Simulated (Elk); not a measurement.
## MnCl2 (Scacchite): parallel, opposed and spinless runs

Does MnCl2 (Scacchite) prefer parallel or opposed moments, or none?

Main program and level: Elk 11.2.3 (patched build); Wu-Cohen GGA with U = 4.90 eV, J = 0.90 eV on Mn d; all-electron APW+lo, Dirac cores, scalar-relativistic bands.

The database entry behind the starting cell has ideal inner coordinates that were not refined, so it need not match the best structure at ambient conditions.

### 1. The structure

It takes space group R-3m (No. 166, trigonal). Conventional cell: a = 3.686 Å, b = 3.686 Å, c = 17.470 Å, α = 90.00°, β = 90.00°, γ = 120.00°. Mn has 6 Cl at 2.58 Å nearest. Nearest to Cl lie 3 Mn at 2.58 Å. Farther neighbours and most contacts between anions are not listed.

As a file:

```cif
data_structure
_symmetry_space_group_name_H-M 'R-3m:H'
_symmetry_Int_Tables_number 166
_cell_length_a 3.6860
_cell_length_b 3.6860
_cell_length_c 17.4700
_cell_angle_alpha 90.000
_cell_angle_beta 90.000
_cell_angle_gamma 120.000
_cell_volume 205.56
loop_
_atom_site_label
_atom_site_type_symbol
_atom_site_symmetry_multiplicity
_atom_site_Wyckoff_symbol
_atom_site_fract_x
_atom_site_fract_y
_atom_site_fract_z
_atom_site_occupancy
Mn1 Mn 3 a 0.00000 0.00000 0.00000 1
Cl1 Cl 6 c 0.00000 0.00000 0.25000 1
```

The settings of this session are not all sound (see the inputs), so it shows what such settings give, not the properties of the crystal.

### 2. Start 1: ferro +

Parallel moments need no larger cell; this start tests for a ferromagnetic state only. A Hubbard U of customary size acts on the open shell; it was not fitted to this crystal.

The last three numbers of an atom's line are a seed field in its sphere. It points against the wanted moment and shrinks by the factor reducebf each loop.

Input file elk.in:

```
tasks
  0
  33
  73

xctype
  100 118 130

rgkmax
  7.0

nempty
  3

swidth
  0.002

reducebf
  0.6

epsengy
  1e-05

maxscl
  100

lmaxi
  2

nrmtscf
  2.0

spinpol
  .true.

sppath
  './'

avec
  3.48276524769 2.01077545324 11.00450513234
  -3.48276524769 2.01077545324 11.00450513234
  0.00000000000 -4.02155090649 11.00450513234

atoms
  2
  'Mn.in'
  1
  0.0000000000 0.0000000000 0.0000000000   0.000000 0.000000 -0.675000
  'Cl.in'
  2
  0.2500000000 0.2500000000 0.2500000000   0.000000 0.000000 0.000000
  0.7500000000 0.7500000000 0.7500000000   0.000000 0.000000 0.000000

ngridk
  6 6 6

dft+u
  1 1
  1 2 0.180072 0.033074

plot3d
  0 0 0
  1 0 0
  0 1 0
  0 0 1
  32 32 32
```

Run with:

```console
$ OMP_NUM_THREADS=2 elk
```

Then come: run 2 (antiferro q=(1/2,1/2,1/2) +-); start 3: antiferro q=(0,1/2,1/2) +-; order 4, typed as antiferro q=(0,0,1/2) +-; run 5 (no spin polarisation); ranking; the lowest state with spin–orbit coupling. Settings of the main run: 6×6×3 k-mesh, tasks 0, collinear spin, RK_max 7, nempty 3, swidth 0.002 Ha, reducebf 0.6, epsengy 1.00e-5 Ha, maxscl 100, lmaxi 2, nrmtscf 2, spinpol on, smearing width 0.0544228 eV, mesh matched on, starting moments 4.5 -4.5 0 0 0 0 μB.

What does the calculation give for the largest site moment and with spin–orbit coupling: largest spin moment and its orbital moment?

Opposed moments of equal size cancel, so the cell has no net moment. Symmetry leaves 2 kinds of site among the 6 atoms, and equivalent atoms carry values of equal size. The lowest state found is antiferromagnetic, reached from the start antiferro q=(0,0,1/2) +-, with moments up to 4.54 μB.

| Property | Result |
| --- | --- |
| lowest state found | antiferromagnetic (started as antiferro q=(0,0,1/2) +-) |
| largest site moment | 4.54 μB |
| next state | antiferromagnetic, 0.184 meV a seeded atom higher |
| run without spin seeds, over the lowest | 4520 meV a seeded atom |
| with spin–orbit coupling: largest spin moment and its orbital moment | 4.54 and 0.00348 μB |

The two lowest states lie so close that the mesh, the functional or spin–orbit coupling could swap them. Under a U a spinless open shell is left with part-filled orbitals, which the U penalises, so its energy is no clean measure of what the moments gain. The orbital moment is almost quenched. This is the lowest of 5 finished starts, no proof of the ground state. With a GGA and lmaxo under 10 this build's totals carry angular errors that reach some ten meV an atom in oxides, so smaller differences are in doubt.

Measured cost of this study's runs, whether or not they are used above (Elk, altered settings, MnCl2), all on 2 threads of Arm Neoverse V2, shared host:

| level | atoms | k-mesh | runs | wall time |
| --- | --- | --- | --- | --- |
| Wu-Cohen+U, LAPW, spin-polarised | 3 | 6×6×6 | 1 | 81 s |
| Wu-Cohen+U, LAPW, spin-polarised | 6 | 3×6×6 | 1 | 4.2 min |
| Wu-Cohen+U, LAPW, spin-polarised | 6 | 6×3×6 | 1 | 8 min |
| Wu-Cohen+U, LAPW, spin-polarised | 6 | 6×6×3 | 2 | 47 s to 6 min each |
| Wu-Cohen+U, LAPW | 3 | 6×6×6 | 1 | 27 s |
| Wu-Cohen+U, LAPW, spin-orbit | 6 | 6×6×3 | 1 | 5.8 min |

[Logs and program files are shortened in this print: banners, set-up blocks, solver, clock and traceback lines can be left out without a mark of their own.]

[Logs are printed without paths, hosts, clocks, repeated set-up lines and the standing remarks that a program may print on its own settings, such as how far it seeks lower states.]

[Hosts, paths, dates, database ids (printed as entryN), source tags and the programs' standing remarks are cut or masked in the printed files.]

[Where a cell is said to come from a database of computed structures, the database is the Materials Project.]
